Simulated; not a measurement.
# Charge state −1 of Y_Mg in MgF2 (P4_2/mnm)

Aim: the structure, spin and electronic states of Y_Mg in MgF2 (P4_2/mnm) with charge −1. The model is a cell of 72 host atoms with 1 Mg taken out and 1 Y put in.

Main program and level: unnamed code; plane-wave PAW DFT, PBEsol; relaxation and single points of a defect supercell at fixed charge in a uniform background.

## Step 1: Set-up

The cell holds 72 atoms: 23 Mg, 48 F and 1 Y. Cell: a = 9.279 Å, b = 9.279 Å, c = 9.191 Å, α = 90.0°, β = 90.0°, γ = 90.0°. It derives from MgF2 (space group P4_2/mnm). Nearest the centre at fractional (0.500, 0.500, 0.667): Y68 at 0.00 Å, F15 at 1.99 Å, F71 at 1.99 Å, F28 at 2.00 Å, F54 at 2.00 Å, F34 at 2.00 Å, F48 at 2.00 Å, Mg62 at 3.06 Å. The cell carries charge −1.

As a file:

```xyz
72
Lattice="9.2787 0.0000 0.0000 0.0000 9.2787 0.0000 0.0000 0.0000 9.1909" Properties=species:S:1:pos:R:3 pbc="T T T"
Mg    2.3197    2.3197    1.5318
Mg    0.0000    0.0000    0.0000
F     3.2315    3.2315    0.0000
F     3.7276    0.9118    1.5318
F     1.4079    1.4079    0.0000
F     0.9118    3.7276    1.5318
Mg    2.3197    2.3197    4.5955
Mg    0.0000    0.0000    3.0636
F     3.2315    3.2315    3.0636
F     3.7276    0.9118    4.5955
F     1.4079    1.4079    3.0636
F     0.9118    3.7276    4.5955
Mg    2.3197    2.3197    7.6591
Mg    0.0000    0.0000    6.1273
F     3.2315    3.2315    6.1273
F     3.7276    0.9118    7.6591
F     1.4079    1.4079    6.1273
F     0.9118    3.7276    7.6591
Mg    2.3197    6.9591    1.5318
Mg    0.0000    4.6394    0.0000
F     3.2315    7.8709    0.0000
F     3.7276    5.5512    1.5318
F     1.4079    6.0472    0.0000
F     0.9118    8.3669    1.5318
Mg    2.3197    6.9591    4.5955
Mg    0.0000    4.6394    3.0636
F     3.2315    7.8709    3.0636
F     3.7276    5.5512    4.5955
F     1.4079    6.0472    3.0636
F     0.9118    8.3669    4.5955
Mg    2.3197    6.9591    7.6591
Mg    0.0000    4.6394    6.1273
F     3.2315    7.8709    6.1273
F     3.7276    5.5512    7.6591
F     1.4079    6.0472    6.1273
F     0.9118    8.3669    7.6591
Mg    6.9591    2.3197    1.5318
Mg    4.6394    0.0000    0.0000
F     7.8709    3.2315    0.0000
F     8.3669    0.9118    1.5318
F     6.0472    1.4079    0.0000
F     5.5512    3.7276    1.5318
Mg    6.9591    2.3197    4.5955
Mg    4.6394    0.0000    3.0636
F     7.8709    3.2315    3.0636
F     8.3669    0.9118    4.5955
F     6.0472    1.4079    3.0636
F     5.5512    3.7276    4.5955
Mg    6.9591    2.3197    7.6591
Mg    4.6394    0.0000    6.1273
F     7.8709    3.2315    6.1273
F     8.3669    0.9118    7.6591
F     6.0472    1.4079    6.1273
F     5.5512    3.7276    7.6591
Mg    6.9591    6.9591    1.5318
Mg    4.6394    4.6394    0.0000
F     7.8709    7.8709    0.0000
F     8.3669    5.5512    1.5318
F     6.0472    6.0472    0.0000
F     5.5512    8.3669    1.5318
Mg    6.9591    6.9591    4.5955
Mg    4.6394    4.6394    3.0636
F     7.8709    7.8709    3.0636
F     8.3669    5.5512    4.5955
F     6.0472    6.0472    3.0636
F     5.5512    8.3669    4.5955
Mg    6.9591    6.9591    7.6591
Y     4.6394    4.6394    6.1273
F     7.8709    7.8709    6.1273
F     8.3669    5.5512    7.6591
F     6.0472    6.0472    6.1273
F     5.5512    8.3669    7.6591
```

Known beforehand: the electronic dielectric constant, (2.03, 2.03, 2.06), and the static one, (5.73, 5.73, 4.84), from a response run on this crystal (DFPT, PBEsol) at that run's own cell.

The cell's shortest repeat is 9.2 Å.

The run is spin-polarised, with the moment locked to 2 μB.

## Step 2: Relaxation, PBEsol

Random displacements of about 0.05 Å break the site symmetry at the start, so that the relaxation can reach a distorted minimum if there is one. Forces are taken at one point at (¼, ¼, ¼). The cell holds 1 electron more than the neutral one, with a uniform background that keeps it neutral on the whole. The moment is locked at 2 μB to get this spin state; other moments, where tried, are runs of their own.

Contents of qm1_M2.relax/input.yaml:

```yaml
crystal:
  lattice:
    - [4.63936861, 0.0, 0.0]
    - [0.0, 4.63936861, 0.0]
    - [0.0, 0.0, 3.06364118]
  atoms:
    - { symbol: Mg, position: [0.5, 0.5, 0.5] }
    - { symbol: Mg, position: [0.0, 0.0, 0.0] }
    - { symbol: F, position: [0.69653738, 0.69653738, 0.0] }
    - { symbol: F, position: [0.80346262, 0.19653738, 0.5] }
    - { symbol: F, position: [0.30346262, 0.30346262, 0.0] }
    - { symbol: F, position: [0.19653738, 0.80346262, 0.5] }
  supercell: [2, 2, 3]
  defects: [{ substitution: { at: 67, symbol: "Y" } }]
total_charge: -1
basis:
  ecutwfc: 420
  xc_grid: 2
hamiltonian:
  xc: pbesol
  pseudopotentials: { kind: paw, paw: { folder: soft_1 }, xc_functional: pbe }
kpoints:
  mp_grid: { grid: [1, 1, 1], shift: [0.25, 0.25, 0.25] }
magnetization:
  spin_polarized: true
  initial_magnetization: 2
  spin_locking: { lock_magnetization: hard }
scf:
  occupations: { method: fixed }
  max_iter: 60
output:
  forces: true
  charged_corrections: { epsilon: [2.03, 2.03, 2.06], static_epsilon: [5.73, 5.73, 4.84] }
relax:
  f_tol: 0.02
  max_steps: 80
  random_displacement: { amplitude: 0.05, seed: 4715 }
checkpoint:
  write: "../qm1_M2.relax.run"
  compress: false
  write_wavefunctions: true
  write_every: 100000
```

Started as:

```
> dft run input.yaml --threads 4 --pin off --max-ram 7536MiB --backend cpu --events-out ev --progress --plain --runs-dir out
```

Numbers of over 12 decimals in the logs are rounded to 6 here.

What it wrote:

```text
[... repeated set-up lines and file paths are left out, and long positions are rounded to six places ...]
Engine: dft, aarch64-unknown-linux-gnu
Pseudopotentials: kind: paw
Pseudopotential: Mg, paw, valence charge 10, recommended cutoff 420 eV (normal), soft_1/Mg.paw
Pseudopotential: F, paw, valence charge 7, recommended cutoff 420 eV (normal), soft_1/F.paw
Pseudopotential: Y, paw, valence charge 11, recommended cutoff 420 eV (normal), soft_1/Y.paw
Functional definition: PBEsol
  exchange = pbesol_x
  correlation = pbesol_c
Crystal: 72 atoms, lattice volume = 791.292 Å³
Basis set: ecut = 420 eV, 15483 PW (Γ), exchange–correlation on 128×128×128 points (8 copies of the dense FFT grid, shifted against one another)
Bands: 362, of which v1, the nominal top of the filled ones, is band 289 counted from 1 (288 counted from 0)
Symmetry: 1 space group operations
k-points: 1
Non-local potential: Mg, projectors of the file, l = 0: 3, l = 1: 2, l = 2: 1
Non-local potential: F, projectors of the file, l = 0: 2, l = 1: 2, l = 2: 1
Non-local potential: Y, projectors of the file, l = 0: 3, l = 1: 2, l = 2: 2, l = 3: 1
PAW form: soft (Blöchl's): semilocal exchange-correlation on the pseudo side does not see the compensation charge
PAW frozen core: Mg, regenerated for the run's functional, and the local potential with it (the file was generated under x = pbe(κ = 0.804, μ = 0.219515), c = pbe(β = 0.066725))
PAW frozen core: F, regenerated for the run's functional, and the local potential with it (the file was generated under x = pbe(κ = 0.804, μ = 0.219515), c = pbe(β = 0.066725))
PAW frozen core: Y, regenerated for the run's functional, and the local potential with it (the file was generated under x = pbe(κ = 0.804, μ = 0.219515), c = pbe(β = 0.066725))
PAW one-centre angular grid: Mg, 110 points (default); XC on 64 Gauss nodes
PAW one-centre angular grid: F, 110 points (default); XC on 64 Gauss nodes
PAW one-centre angular grid: Y, 590 points (default); XC on 64 Gauss nodes
Initial density: superposition of atomic densities (chi_scale 0.1, normalization cell, long waves kept (reshape's long-wave potential 0.15 eV rms))
Starting moments: Σ|m| = 2 μB on 72 of 72 sites
Initial wavefunctions: pseudopotential atomic-orbital guess
Functional: x = pbesol(κ = 0.804, μ = 0.123457), c = pbesol(β = 0.046)
SCF iter   1: F=—  HF=-86328.244178 eV  |F-HF|=—  |Δ(HF+E_count)|=         —  Δρ=6.39e-2 (↑6.39e-2 ↓6.00e-2)  dr2=1.02e2  dr2_m=8.26e-1  M=2.000 μB ∫|m|=2.145 μB  β_m=0.30  ethr=3.10e-3  ⟨swp⟩=5.0  Hψ=2148  notcnv=0  defer=140
preconditioner: auto → Resta (q_TF=auto, 2.589 Å⁻¹)  ε∞=3.8  [insulator: Δε(μ)=0.101 eV  Ē_g=13.532 eV  n_scr=250 (ndim 8)  ℏωp=22.5 eV  f_vac=0.002  ε∞_Penn≈3.8]
spin=Collinear: Resta preconditioning applied to the charge; magnetization (m = ρ↑ − ρ↓) channel mixes plain (no charge-response kernel on spin).
SCF iter   2: F=—  HF=-86307.270173 eV  |F-HF|=—  |Δ(HF+E_count)|=    2.10e1  Δρ=3.45e-2 (↑3.33e-2 ↓3.45e-2)  dr2=3.05e1  dr2_m=1.22e-1  M=2.000 μB ∫|m|=2.008 μB  β_m=0.45  ethr=3.10e-3  ⟨swp⟩=3.0  Hψ=1324  notcnv=0  defer=135
SCF iter   3: F=—  HF=-86299.885304 eV  |F-HF|=—  |Δ(HF+E_count)|=    7.38e0  Δρ=1.35e-2 (↑1.35e-2 ↓1.32e-2)  dr2=5.83e0  dr2_m=9.75e-2  M=2.000 μB ∫|m|=2.029 μB  β_m=0.64  ethr=3.10e-3  ⟨swp⟩=2.5  Hψ=1319  notcnv=0  defer=140
SCF iter   4: F=—  HF=-86298.581522 eV  |F-HF|=—  |Δ(HF+E_count)|=    1.30e0  Δρ=7.18e-3 (↑7.18e-3 ↓3.50e-3)  dr2=1.07e0  dr2_m=7.25e-2  M=2.000 μB ∫|m|=2.032 μB  β_m=0.62  ethr=1.01e-3  ⟨swp⟩=4.0  Hψ=1054  notcnv=0  defer=136
SCF iter   5: F=—  HF=-86298.459203 eV  |F-HF|=—  |Δ(HF+E_count)|=   1.22e-1  Δρ=1.90e-3 (↑1.90e-3 ↓1.63e-3)  dr2=7.79e-2  dr2_m=2.26e-3  M=2.000 μB ∫|m|=2.030 μB  β_m=0.71  ethr=1.86e-4  ⟨swp⟩=3.0  Hψ=1091  notcnv=0  defer=141
SCF iter   6: F=—  HF=-86298.476569 eV  |F-HF|=—  |Δ(HF+E_count)|=   1.74e-2  Δρ=1.15e-3 (↑1.15e-3 ↓7.32e-4)  dr2=3.00e-2  dr2_m=1.50e-3  M=2.000 μB ∫|m|=2.032 μB  β_m=0.78  ethr=1.35e-5  ⟨swp⟩=2.5  Hψ=999  notcnv=0  defer=142
SCF iter   7: F=—  HF=-86298.480292 eV  |F-HF|=—  |Δ(HF+E_count)|=   3.72e-3  Δρ=2.36e-4 (↑2.36e-4 ↓2.21e-4)  dr2=1.30e-3  dr2_m=2.53e-5  M=2.000 μB ∫|m|=2.032 μB  β_m=0.83  ethr=5.20e-6  ⟨swp⟩=3.0  Hψ=995  notcnv=0  defer=142
SCF iter   8: F=—  HF=-86298.482905 eV  |F-HF|=—  |Δ(HF+E_count)|=   2.61e-3  Δρ=1.44e-4 (↑1.44e-4 ↓1.15e-4)  dr2=3.55e-4  dr2_m=2.37e-5  M=2.000 μB ∫|m|=2.033 μB  β_m=0.79  ethr=2.26e-7  ⟨swp⟩=2.0  Hψ=1142  notcnv=0  defer=142
SCF iter   9: F=—  HF=-86298.482951 eV  |F-HF|=—  |Δ(HF+E_count)|=   4.55e-5  Δρ=5.94e-5 (↑5.94e-5 ↓2.95e-5)  dr2=6.65e-5  dr2_m=4.67e-6  M=2.000 μB ∫|m|=2.033 μB  β_m=0.83  ethr=6.14e-8  ⟨swp⟩=2.0  Hψ=982  notcnv=0  defer=142
SCF iter  10: F=—  HF=-86298.482961 eV  |F-HF|=—  |Δ(HF+E_count)|=   9.68e-6  Δρ=1.38e-5 (↑1.38e-5 ↓1.32e-5)  dr2=3.26e-6  dr2_m=2.91e-7  M=2.000 μB ∫|m|=2.032 μB  β_m=0.84  ethr=1.73e-9  ⟨swp⟩=2.0  Hψ=2256  notcnv=0
SCF iter  11: F=-86298.482961 eV  HF=-86298.482962 eV  |F-HF|=5.82e-7  |Δ(HF+E_count)|=   1.21e-6  Δρ=7.98e-6 (↑7.98e-6 ↓6.48e-6)  dr2=1.13e-6  dr2_m=4.42e-8  M=2.000 μB ∫|m|=2.032 μB  ethr=5.64e-10  ⟨swp⟩=3.0  Hψ=1660  notcnv=0
SCF 1 converged in 11 iterations: F = -86298.482961 eV  dr2 = 1.13e-6
  greatest PAW one-centre occupation: 1.000 electrons in one spin orbital (limit 2), on the Mg atom at site 55 (counted from 0), in its partial waves of l = 0
relax step   1: F+E_penalty+E_count = -86298.48296123 eV  Δ(F+E_penalty+E_count) = +0.000e0 eV  max|allowed force component| = 3.554e0 eV/Å  Δτ_max = 0.0000 Å  (11 SCF iters, dr2 threshold 1.00e-5 eV, accepted)
[... the SCF cycles and remarks between the steps are left out from here to the last step ...]
relax step   2: F+E_penalty+E_count = -86300.80849189 eV  Δ(F+E_penalty+E_count) = -2.326e0 eV  max|allowed force component| = 1.592e0 eV/Å  Δτ_max = 0.1507 Å  (8 SCF iters, dr2 threshold 1.00e-4 eV, accepted)
relax step   3: F+E_penalty+E_count = -86301.61773654 eV  Δ(F+E_penalty+E_count) = -8.092e-1 eV  max|allowed force component| = 3.184e-1 eV/Å  Δτ_max = 0.2000 Å  (6 SCF iters, dr2 threshold 1.00e-4 eV, accepted)
relax step   4: F+E_penalty+E_count = -86301.63787202 eV  Δ(F+E_penalty+E_count) = -2.014e-2 eV  max|allowed force component| = 6.763e-2 eV/Å  Δτ_max = 0.1922 Å  (9 SCF iters, dr2 threshold 6.34e-6 eV, accepted)
relax step   5: F+E_penalty+E_count = -86301.66660314 eV  Δ(F+E_penalty+E_count) = -2.873e-2 eV  max|allowed force component| = 5.649e-2 eV/Å  Δτ_max = 0.0933 Å  (9 SCF iters, accepted)
SCF iter   1: F=—  HF=-86301.670806 eV  |F-HF|=—  |Δ(HF+E_count)|=         —  Δρ=8.32e-4 (↑8.32e-4 ↓7.69e-4)  dr2=7.25e-3  dr2_m=1.24e-4  M=2.000 μB ∫|m|=2.035 μB  β_m=0.30  ethr=7.50e-6  ⟨swp⟩=5.0  Hψ=1530  notcnv=0  defer=142
SCF iter   2: F=—  HF=-86301.670256 eV  |F-HF|=—  |Δ(HF+E_count)|=   5.50e-4  Δρ=5.83e-4 (↑5.83e-4 ↓5.37e-4)  dr2=3.62e-3  dr2_m=7.16e-5  M=2.000 μB ∫|m|=2.035 μB  β_m=0.65  ethr=1.25e-6  ⟨swp⟩=1.0  Hψ=774  notcnv=0  defer=139
SCF iter   3: F=—  HF=-86301.669986 eV  |F-HF|=—  |Δ(HF+E_count)|=   2.70e-4  Δρ=6.50e-5 (↑6.50e-5 ↓4.73e-5)  dr2=7.08e-5  dr2_m=3.18e-6  M=2.000 μB ∫|m|=2.035 μB  β_m=0.77  ethr=6.27e-7  ⟨swp⟩=2.0  Hψ=1126  notcnv=0  defer=142
SCF iter   4: F=—  HF=-86301.671905 eV  |F-HF|=—  |Δ(HF+E_count)|=   1.92e-3  Δρ=3.16e-5 (↑3.16e-5 ↓2.85e-5)  dr2=1.96e-5  dr2_m=2.19e-7  M=2.000 μB ∫|m|=2.035 μB  β_m=0.76  ethr=1.23e-8  ⟨swp⟩=2.0  Hψ=1116  notcnv=0  defer=134
SCF iter   5: F=—  HF=-86301.671904 eV  |F-HF|=—  |Δ(HF+E_count)|=   1.48e-6  Δρ=9.02e-6 (↑8.88e-6 ↓9.02e-6)  dr2=2.21e-6  dr2_m=4.43e-9  M=2.000 μB ∫|m|=2.035 μB  β_m=0.80  ethr=3.39e-9  ⟨swp⟩=2.0  Hψ=983  notcnv=0  defer=134
SCF iter   6: F=—  HF=-86301.671904 eV  |F-HF|=—  |Δ(HF+E_count)|=   2.03e-7  Δρ=3.06e-6 (↑3.06e-6 ↓2.22e-6)  dr2=1.11e-7  dr2_m=1.54e-8  M=2.000 μB ∫|m|=2.035 μB  β_m=0.90  ethr=3.83e-10  ⟨swp⟩=2.0  Hψ=984  notcnv=0  defer=134
iter 7 did not close the SCF: its close was put off for a magnetic moment that had not settled (scf_convergence_deferred on its scf_iter line)
SCF iter   7: F=-86301.671904 eV  HF=-86301.671904 eV  |F-HF|=9.24e-9  |Δ(HF+E_count)|=   1.29e-7  Δρ=1.99e-6 (↑1.99e-6 ↓1.27e-6)  dr2=3.93e-8  dr2_m=4.52e-9  M=2.000 μB ∫|m|=2.035 μB  β_m=0.91  ethr=1.73e-11  ⟨swp⟩=4.0  Hψ=2021  notcnv=0
iter 8 did not close the SCF: its close was put off for a magnetic moment that had not settled (scf_convergence_deferred on its scf_iter line)
SCF iter   8: F=-86301.671904 eV  HF=-86301.671904 eV  |F-HF|=4.60e-9  |Δ(HF+E_count)|=   1.07e-8  Δρ=1.04e-6 (↑1.04e-6 ↓7.40e-7)  dr2=1.26e-8  dr2_m=9.18e-10  M=2.000 μB ∫|m|=2.035 μB  β_m=0.92  ethr=6.80e-12  ⟨swp⟩=2.0  Hψ=1792  notcnv=0
SCF iter   9: F=-86301.671904 eV  HF=-86301.671904 eV  |F-HF|=1.60e-10  |Δ(HF+E_count)|=  7.28e-10  Δρ=3.14e-7 (↑3.14e-7 ↓1.70e-7)  dr2=1.08e-9  dr2_m=1.15e-10  M=2.000 μB ∫|m|=2.035 μB  ethr=2.18e-12  ⟨swp⟩=1.0  Hψ=1716  notcnv=0
SCF 6 converged in 9 iterations: F = -86301.671904 eV  dr2 = 1.08e-9
relax step   6: F+E_penalty+E_count = -86301.67190399 eV  Δ(F+E_penalty+E_count) = -5.301e-3 eV  max|allowed force component| = 8.830e-3 eV/Å  Δτ_max = 0.0258 Å  (9 SCF iters, accepted)
NSCF: frozen V_eff on 1 k-points
the band table was solved once a step of the walk had ended and its energy, with any forces and stress, was formed, with the checks that follow a solve (2871 applications of the Hamiltonian). They found nothing against the state; [...]
SCF converged after 9 iterations
Stability checked in part: among states of this total moment the steps that led to this state did not find it unstable. No probe was made; neither looks for a lower state of another moment (fixed_total_moment; see scf.lower_state_search)
Magnetization: 2.0000 μB (290.0000 up, 288.0000 down)
Absolute magnetization: 2.0378 μB (∫|ρ↑−ρ↓|, with the PAW one-centre terms)
Spin contamination: 0.0015 ħ² per cell (⟨S²⟩ above its minimum at these occupations)
Per-site moments (μB) at R_I (Å): [(0.00441058, 0.819719), (0.00383847, 0.813006), (0.00262363, 0.821293), [... 69 left out ...]
Free energy (F): -86301.671904 eV
Harris-Foulkes:  -86301.671904 eV  (|F-HF|=1.60e-10)
Internal energy: -86301.671904 eV  (E = F + TS)
E sigma→0 (E₀):  -86301.671904 eV
Fermi energy:    10.146715 (↑ 10.340179, ↓ 2.372968) eV
--- Per-component energies (eV) ---
  E_band       = -9545.601543
  E_kinetic    = 11523.737717
  E_local      = -65266.141012  (includes V_loc(G=0)·N_el)
  E_nonlocal   = 8724.683661
  E_hartree    = 22865.960115
  E_xc         = -4472.678930
  E_vxc        = -5753.744463  (∫ρ·V_xc dr)
  E_paw        = -18948.204649  (= ΣΔE_a)
  E_vpaw       = -4506.088622  (= ΣTr[D̂ρ^β])
  E_aug_tail   = 0.029153  (compensation charges beyond the density's cutoff)
  E_ewald      = -40732.597813
  E_core_change = 3.539854  (= ΣΔE_core)
  E_smearing   = -0.000000  (= −TS)
  E_closure    = 0.000000  (closes the sum)
  E_deformation_potential = -13.197394  (in the stress; not in F)
  Σ components = -86301.671904   (vs F -86301.671904, Δ=0.00e0)
--- Forces (eV/Å), atoms counted from 1 ---
  atom   1  Mg     0.00160630    -0.00109626     0.00356209
  atom   2  Mg    -0.00585963    -0.00300731     0.00630884
  [... 12 atoms left out ...]
  atom  15  F     -0.00025993    -0.00269147     0.00227175
  [... 12 atoms left out ...]
  atom  28  F     -0.00153358     0.00066794     0.00004589
  [... 5 atoms left out ...]
  atom  34  F      0.00425371    -0.00645829     0.00101595
  atom  35  F      0.00246904    -0.00356507     0.00114998
  [... 12 atoms left out ...]
  atom  48  F      0.00033885     0.00504839     0.00244700
  [... 5 atoms left out ...]
  atom  54  F     -0.00197750     0.00493436    -0.00153638
  [... 1 atom left out ...]
  atom  56  Mg     0.00660366     0.00508033     0.00263471
  [... 5 atoms left out ...]
  atom  62  Mg     0.00334728    -0.00061570     0.00165725
  [... 5 atoms left out ...]
  atom  68  Y      0.00107118    -0.00437285     0.00133051
  [... 2 atoms left out ...]
  atom  71  F      0.00174863     0.00214724    -0.00200348
  [... 1 atom left out ...]
  max |Σ_I F_I| component: 7.62e-6 eV/Å
--- Charged-cell corrections in eV (Makov–Payne, q = -1.000 e, ε = [5.730, 5.730, 4.840]) ---
  F (periodic)     = -86301.671904  (uncorrected; the corrections below are reported, never added to it)
  E_corr1          = +0.406973  (monopole, q²α_M/2ε̄L, of the cell on which ε is isotropic)
  F Makov-Payne    = -86301.264931  (F + E_corr1; no measured alignment; for a localised charge, not one spread in a band: unchecked)
  no potential alignment in this run, which stands beside a crystal: run the host's input off dft write-host-input, and read the two finished runs by dft place-levels (neither reads a slab, a wire or a sheet, whose cell leaves a vacuum)
--- Band table (eV) ---
  k-point 0 ↑: bands = ["-68.0366", "-68.0356", "-68.0281", "-68.0275", [... 354 left out ...] "17.9549", "17.9726", "18.0244", "18.0911"]
  k-point 0 ↓: bands = ["-68.0326", "-68.0316", "-68.0238", "-68.0232", [... 354 left out ...] "18.0405", "18.0551", "18.0951", "18.1684"]
--- Relaxed structure (6 steps of the walk, 6 accepted, 0 SCFs on fresh bases) ---
  F+E_penalty+E_count = -86301.67190399 eV   max|allowed force component| = 8.830e-3 eV/Å
  atoms:
    - { symbol: Mg, position: [0.249428, 0.250067, 0.167051] }
    - { symbol: Mg, position: [-0.000799, -0.000252, 0.001561] }
    [... 12 atoms left out ...]
    - { symbol: F, position: [0.335861, 0.334746, 0.666838] }
    [... 12 atoms left out ...]
    - { symbol: F, position: [0.395626, 0.603214, 0.470669] }
    [... 5 atoms left out ...]
    - { symbol: F, position: [0.395922, 0.603656, 0.863522] }
    - { symbol: F, position: [0.147582, 0.654072, 0.667277] }
    [... 12 atoms left out ...]
    - { symbol: F, position: [0.601973, 0.395764, 0.471693] }
    [... 5 atoms left out ...]
    - { symbol: F, position: [0.602422, 0.396215, 0.862550] }
    [... 1 atom left out ...]
    - { symbol: Mg, position: [0.499244, 0.499501, 0.011154] }
    [... 5 atoms left out ...]
    - { symbol: Mg, position: [0.499261, 0.499486, 0.323024] }
    [... 5 atoms left out ...]
    - { symbol: Y, position: [0.498510, 0.500402, 0.667092] }
    [... 2 atoms left out ...]
    - { symbol: F, position: [0.662728, 0.664459, 0.667454] }
    [... 1 atom left out ...]
```

Wall time 2.9 min (4 threads of Arm Neoverse V2, shared host); peak memory 3.2 GiB.

Step by step:

| step | energy less that of the first step (eV) | largest force component (eV/Å) |
| --- | --- | --- |
| 1 | 0.0000 | 3.5545 |
| 2 | -2.3255 | 1.5921 |
| 3 | -3.1348 | 0.3184 |
| 4 | -3.1549 | 0.0676 |
| 5 | -3.1836 | 0.0565 |
| 6 | -3.1889 | 0.0088 |

The atoms that moved most (Å, from the sites as typed, ahead of the random displacement, the mean shift of all atoms taken out):

| atom | dx | dy | dz | length |
| --- | --- | --- | --- | --- |
| F28 | -0.048 | 0.048 | -0.274 | 0.283 |
| F34 | -0.046 | 0.053 | 0.273 | 0.282 |
| F48 | 0.043 | -0.053 | -0.265 | 0.273 |
| F54 | 0.047 | -0.049 | 0.264 | 0.272 |
| F71 | 0.110 | 0.121 | 0.003 | 0.164 |
| F15 | -0.107 | -0.123 | -0.003 | 0.163 |
| Mg62 | 0.001 | -0.002 | -0.099 | 0.099 |
| Mg56 | 0.001 | -0.002 | 0.098 | 0.098 |

The largest force component ends at 0.0088 eV/Å, within the tolerance of 0.02 eV/Å. The energy fell by 3.19 eV, counted from the randomly displaced start.

Neighbours of Y68 at the end:

| atom | distance (Å) |
| --- | --- |
| F71 | 2.154 |
| F15 | 2.154 |
| F28 | 2.254 |
| F34 | 2.255 |
| F48 | 2.256 |
| F54 | 2.256 |
| Mg56 | 3.162 |
| Mg62 | 3.162 |

(Part 1 of 2 ends here.)

[Logs are printed without paths, hosts, clocks, repeated set-up lines and the standing remarks that a program may print on its own settings, such as how far it seeks lower states.]

[Hosts, paths, dates, database ids (printed as entryN), source tags and the programs' standing remarks are cut or masked in the printed files.]

[A defect's name tells the site on which it was built; relaxed atoms can leave that site.]

[For some hosts the program warned that the k-mesh of the response run may be too coarse for force constants and the static dielectric constant; such warnings are not shown here.]
